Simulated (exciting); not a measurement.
# O K-edge absorption of TiOF2, all-electron BSE, part 2 of 2

How far do the exchange and direct terms reshape the O K edge of TiOF2?

exciting sodium; X-ray absorption, core-level Bethe-Salpeter equation, exchange and statically screened direct term, Tamm-Dancoff, all-electron LAPW+lo LDA.

So far. Step 5 (Independent particles): Maxima (height): 2.3 eV (0.72), 5.0 eV (0.26), 5.7 eV (0.27), 14.9 eV (0.52) and 24.3 eV (0.30); 1 lower ones aren't listed. The spectrum differs from the singlet run by 76 % r.m.s. Moving the earlier curve by +2.9 eV leaves 33 %. The highest maximum lies at 2.3 eV (0.72), against -0.9 eV (1.00). Step 6 (Exchange alone): Maxima (height): 2.3 eV (0.72), 5.0 eV (0.26), 5.7 eV (0.27), 14.9 eV (0.52) and 24.3 eV (0.31); 1 lower ones aren't listed.

## 8. A changed run

In this try the input is made faulty on purpose, to show what that does.

input.xml reads:

```
<input>
  <title>TiOF2</title>
  <structure speciespath="." autormt="false" epslat="1.0e-5">
    <crystal>
      <basevect>7.1898447645 0.0000000000 0.0000000000</basevect>
      <basevect>0.0000000000 7.1898447645 0.0000000000</basevect>
      <basevect>0.0000000000 0.0000000000 14.9166287510</basevect>
    </crystal>
    <species speciesfile="Ti.xml" rmt="2.021">
      <atom coord="0.0000000000 0.0000000000 0.5000000000"/>
      <atom coord="0.0000000000 0.0000000000 0.0000000000"/>
    </species>
    <species speciesfile="F.xml" rmt="1.466">
      <atom coord="0.0000000000 0.0000000000 0.7500000000"/>
      <atom coord="0.0000000000 0.0000000000 0.2500000000"/>
      <atom coord="0.0000000000 0.5000000000 0.0000000000"/>
      <atom coord="0.5000000000 0.0000000000 0.5000000000"/>
    </species>
    <species speciesfile="O.xml" rmt="1.466">
      <atom coord="0.0000000000 0.5000000000 0.5000000000"/>
      <atom coord="0.5000000000 0.0000000000 0.0000000000"/>
    </species>
  </structure>
  <groundstate do="skip" xctype="LDA_PW" ngridk="4 4 2" rgkmax="6.5" gmaxvr="14" nempty="8" swidth="0.001" maxscl="100" epsengy="1e-5"/>
  <xs xstype="BSE" ngridk="3 3 2" ngridq="3 3 2" vkloff="0.097 0.273 0.493" rgkmax="6.5" nempty="6" gqmax="3" lmaxapwwf="5" lmaxemat="2" broad="0.01654" tevout="true">
    <energywindow intv="17.985 19.602" points="439"/>
    <screening screentype="full" nempty="81"/>
    <BSE xas="true" xasspecies="3" xasatom="1" xasedge="K" bsetype="singlet" nstlxas="1 2"/>
    <qpointset>
      <qpoint>0 0 0</qpoint>
    </qpointset>
    <plan>
      <doonly task="writepmatxs"/>
      <doonly task="scrcoulint"/>
      <doonly task="exccoulint"/>
    </plan>
  </xs>
</input>
```

input.xml for the last start (plan only) reads:

```
  <plan>
    <doonly task="bse"/>
  </plan>
```

The run is started by

```console
$ OMP_NUM_THREADS=1 mpirun -n 4 exciting
$ OMP_NUM_THREADS=4 exciting
```

Numbers of over 12 decimals in the logs are rounded to 6 here.

The log of the run:

```text
| EXCITING SODIUM started for task writepmatxs ( 320)                          =
Info(writepmatxs): Momentum matrix elements finished
| EXCITING SODIUM started for task scrcoulint ( 440)                           =
Info(scrcoulintlauncher): Setting up screened Coulomb interaction matrix W.
Info(scrcoulintlauncher): Using momentum transfer vectors from list :   1 to  1
Info(scrcoulintlauncher): Calculating screened Coulomb interaction matrix W
Info(scrcoulintlauncher): Momentum transfer list index: iqmt=  1
[...]
Info(setup_bse_block): Setting up RR part of hamiltonian
Info(setup_bse_block): Singlet spin state
Info(bse): Diagonalizing RR Hamiltonian (TDA)
Info(bse): Invoking Lapack routine ZHEEVR
        72 eigen solutions found in the interval:
         i1=       1 i2=      72
Info(bse): Writing excition energies and oscillator strengths to text file.
Info(makespectrum_dist): Making spectrum using formula for coupling with time reversed AR basis.
Info(makespectrum_dist): Using formalism for vanishing momentum transfer.
Info(writederived): Writing quantities derived from the macroscopic dielectric function.
Info(bselauncher): Spectrum finished for iqmt=  1
Info(bselauncher): All done for BSE type singlet
```

Run time: 1.9 min. Hardware: 4 MPI ranks of Intel Xeon at 2.70GHz, shared host.

Wall time by task: writepmatxs 11 s, scrcoulint 58 s, exccoulint 39 s, bse 1.6 s.

The input has a fault: far too few conduction bands in the BSE. Against the singlet run the r.m.s. difference is 98 %. The highest maximum lies at -0.9 eV (0.03), against -0.9 eV (1.00). The first bright state moves from -1.36 to -1.04 eV. Transitions to the missing bands are absent and can't mix into the lines that are left.

| E (eV) | first run | this run |
| --- | --- | --- |
| -5.0 | 0.02 | 0.00 |
| -4.0 | 0.03 | 0.00 |
| -3.0 | 0.06 | 0.00 |
| -2.0 | 0.21 | 0.01 |
| -1.0 | 0.95 | 0.03 |
| 0.0 | 0.38 | 0.03 |
| 1.0 | 0.32 | 0.01 |
| 2.0 | 0.27 | 0.00 |
| 3.0 | 0.22 | 0.00 |
| 4.0 | 0.13 | 0.00 |
| 5.0 | 0.13 | 0.00 |
| 6.0 | 0.22 | 0.00 |
| 7.0 | 0.19 | 0.00 |
| 8.0 | 0.16 | 0.00 |
| 9.0 | 0.27 | 0.00 |
| 10.0 | 0.25 | 0.00 |
| 11.0 | 0.23 | 0.00 |
| 12.0 | 0.41 | 0.00 |
| 13.0 | 0.42 | 0.00 |
| 14.0 | 0.33 | 0.00 |
| 15.0 | 0.19 | 0.00 |
| 16.0 | 0.14 | 0.00 |
| 17.0 | 0.11 | 0.00 |
| 18.0 | 0.14 | 0.00 |
| 19.0 | 0.11 | 0.00 |
| 20.0 | 0.09 | 0.00 |
| 21.0 | 0.12 | 0.00 |
| 22.0 | 0.20 | 0.00 |
| 23.0 | 0.20 | 0.00 |
| 24.0 | 0.17 | 0.00 |

## 9. Coarser mesh

Changed against the first singlet run: k mesh from 3×3×2 to 2×2×1.

input.xml, as its differences from that of step 8:

```diff
@@ -24,6 +24,6 @@
   <groundstate do="skip" xctype="LDA_PW" ngridk="4 4 2" rgkmax="6.5" gmaxvr="14" nempty="8" swidth="0.001" maxscl="100" epsengy="1e-5"/>
-  <xs xstype="BSE" ngridk="3 3 2" ngridq="3 3 2" vkloff="0.097 0.273 0.493" rgkmax="6.5" nempty="6" gqmax="3" lmaxapwwf="5" lmaxemat="2" broad="0.01654" tevout="true">
+  <xs xstype="BSE" ngridk="2 2 1" ngridq="2 2 1" vkloff="0.097 0.273 0.493" rgkmax="6.5" nempty="53" gqmax="3" lmaxapwwf="5" lmaxemat="2" broad="0.01654" tevout="true">
     <energywindow intv="17.985 19.602" points="439"/>
     <screening screentype="full" nempty="81"/>
-    <BSE xas="true" xasspecies="3" xasatom="1" xasedge="K" bsetype="singlet" nstlxas="1 2"/>
+    <BSE xas="true" xasspecies="3" xasatom="1" xasedge="K" bsetype="singlet" nstlxas="1 49"/>
     <qpointset>
@@ -32,3 +32,7 @@
     <plan>
+      <doonly task="xsgeneigvec"/>
       <doonly task="writepmatxs"/>
+      <doonly task="scrgeneigvec"/>
+      <doonly task="scrwritepmat"/>
+      <doonly task="screen"/>
       <doonly task="scrcoulint"/>
```

input.xml for the last start (plan only) reads:

```
  <plan>
    <doonly task="bse"/>
  </plan>
```

The log of the run:

```text
| EXCITING SODIUM started for task xsgeneigvec ( 301)                          =
One-shot GS runs for BSE calculations
One-shot GS runs for k+qmt/2 grids
Info(xsgeneigvec): Generating eigenvectors for Q-point      1
Info(xsgeneigvec): Generation of eigenvectors finished
| EXCITING SODIUM started for task writepmatxs ( 320)                          =
Info(writepmatxs): Momentum matrix elements finished
| EXCITING SODIUM started for task scrgeneigvec ( 401)                         =
One-shot GS runs for BSE calculations
One-shot GS runs for k+qmt/2 grids
[...]
Info(setup_bse_block): Setting up RR part of hamiltonian
Info(setup_bse_block): Singlet spin state
Info(bse): Diagonalizing RR Hamiltonian (TDA)
Info(bse): Invoking Lapack routine ZHEEVR
       392 eigen solutions found in the interval:
         i1=       1 i2=     392
Info(bse): Writing excition energies and oscillator strengths to text file.
Info(makespectrum_dist): Making spectrum using formula for coupling with time reversed AR basis.
Info(makespectrum_dist): Using formalism for vanishing momentum transfer.
Info(writederived): Writing quantities derived from the macroscopic dielectric function.
Info(bselauncher): Spectrum finished for iqmt=  1
Info(bselauncher): All done for BSE type singlet
```

Elapsed: 4.3 min, on 4 MPI ranks.

Wall time by task: xsgeneigvec 13 s, writepmatxs 13 s, scrgeneigvec 7.2 s, scrwritepmat 11 s, screen 34 s, scrcoulint 30 s, exccoulint 2.4 min, bse 1.9 s.

These settings are cheaper. Against the singlet run the r.m.s. difference is 27 %. The highest maximum lies at -0.8 eV (0.81), against -0.9 eV (1.00). The first bright state moves from -1.36 to -1.74 eV. The lowest bare transition of this run lies at 0.40 eV, against 0.16. A coarse mesh samples few band energies, and it inflates the long-range part of the attraction.

| E (eV) | first run | this run |
| --- | --- | --- |
| -5.0 | 0.02 | 0.02 |
| -4.0 | 0.03 | 0.04 |
| -3.0 | 0.06 | 0.10 |
| -2.0 | 0.21 | 0.53 |
| -1.0 | 0.95 | 0.70 |
| 0.0 | 0.38 | 0.37 |
| 1.0 | 0.32 | 0.25 |
| 2.0 | 0.27 | 0.25 |
| 3.0 | 0.22 | 0.17 |
| 4.0 | 0.13 | 0.12 |
| 5.0 | 0.13 | 0.14 |
| 6.0 | 0.22 | 0.20 |
| 7.0 | 0.19 | 0.18 |
| 8.0 | 0.16 | 0.17 |
| 9.0 | 0.27 | 0.23 |
| 10.0 | 0.25 | 0.19 |
| 11.0 | 0.23 | 0.36 |
| 12.0 | 0.41 | 0.37 |
| 13.0 | 0.42 | 0.46 |
| 14.0 | 0.33 | 0.29 |
| 15.0 | 0.19 | 0.20 |
| 16.0 | 0.14 | 0.11 |
| 17.0 | 0.11 | 0.11 |
| 18.0 | 0.14 | 0.12 |
| 19.0 | 0.11 | 0.13 |
| 20.0 | 0.09 | 0.13 |
| 21.0 | 0.12 | 0.12 |
| 22.0 | 0.20 | 0.21 |
| 23.0 | 0.20 | 0.16 |
| 24.0 | 0.17 | 0.17 |

## 10. The levels of theory side by side

| level | curve passes 0.15 (eV) | highest maximum (eV) | its height |
| --- | --- | --- | --- |
| IP | 0.3 | 2.3 | 0.72 |
| RPA | 0.4 | 2.3 | 0.72 |
| singlet | -2.2 | -0.9 | 1.00 |

| E (eV) | IP | RPA | singlet |
| --- | --- | --- | --- |
| -5.0 | 0.01 | 0.01 | 0.02 |
| -4.0 | 0.01 | 0.01 | 0.03 |
| -3.0 | 0.01 | 0.01 | 0.06 |
| -2.0 | 0.02 | 0.02 | 0.21 |
| -1.0 | 0.04 | 0.03 | 0.95 |
| 0.0 | 0.11 | 0.10 | 0.38 |
| 1.0 | 0.31 | 0.28 | 0.32 |
| 2.0 | 0.60 | 0.57 | 0.27 |
| 3.0 | 0.31 | 0.32 | 0.22 |
| 4.0 | 0.19 | 0.18 | 0.13 |
| 5.0 | 0.26 | 0.26 | 0.13 |
| 6.0 | 0.24 | 0.25 | 0.22 |
| 7.0 | 0.19 | 0.19 | 0.19 |
| 8.0 | 0.17 | 0.17 | 0.16 |
| 9.0 | 0.13 | 0.13 | 0.27 |
| 10.0 | 0.23 | 0.23 | 0.25 |
| 11.0 | 0.19 | 0.19 | 0.23 |
| 12.0 | 0.18 | 0.18 | 0.41 |
| 13.0 | 0.30 | 0.29 | 0.42 |
| 14.0 | 0.39 | 0.38 | 0.33 |
| 15.0 | 0.51 | 0.51 | 0.19 |
| 16.0 | 0.36 | 0.38 | 0.14 |
| 17.0 | 0.21 | 0.23 | 0.11 |
| 18.0 | 0.16 | 0.17 | 0.14 |
| 19.0 | 0.16 | 0.16 | 0.11 |
| 20.0 | 0.15 | 0.15 | 0.09 |
| 21.0 | 0.11 | 0.11 | 0.12 |
| 22.0 | 0.15 | 0.15 | 0.20 |
| 23.0 | 0.25 | 0.25 | 0.20 |
| 24.0 | 0.29 | 0.30 | 0.17 |

## 11. Results

- absorber and edge: O K, atom 7
- surroundings: 2 Ti at 1.90 Å (linear, site symmetry mmm)
- first bright state: -1.36 eV from the Kohn–Sham onset, on this mesh
- highest maximum: -0.9 eV
- cost of the BSE run: 18 min on 4 MPI ranks of Intel Xeon at 2.70GHz, shared host; the last task ran on as many threads

In words: Is a core exciton bound? Yes on this mesh: the first bright state (over 5 % of the brightest) lies at -1.36 eV from the Kohn–Sham onset and at -1.52 eV from the lowest bare transition of its own mesh. Changing the half width (eV) from 0.45 to 1.35 alters the spectrum by 33 % r.m.s. Exchange alone changes the independent-particle spectrum by 4 % r.m.s. Binding energies aren't converged on 18 k points, and fine structure above the first lines is partly noise of the mesh. The kernel cutoff is low for a compact core orbital, so the effect of exchange is a lower bound. The zero comes from the unshifted 4×4×2 ground-state mesh; it is exact only where the band minimum lies on that mesh. The Kohn–Sham onset, 501 eV, is no photon energy: the scale needs a rigid shift. No quasiparticle correction widens the gap or stretches the bands. Vibrations and energy-dependent lifetimes are left out. The structure is a Materials Project entry, computed there, and may be a hypothetical form.

[Banner, clock and machine lines of the logs are left out without a mark of their own.]

[Logs are printed without paths, hosts, clocks, repeated set-up lines and the standing remarks that a program may print on its own settings, such as how far it seeks lower states.]

[Hosts, paths, dates, database ids (printed as entryN), source tags and the programs' standing remarks are cut or masked in the printed files.]
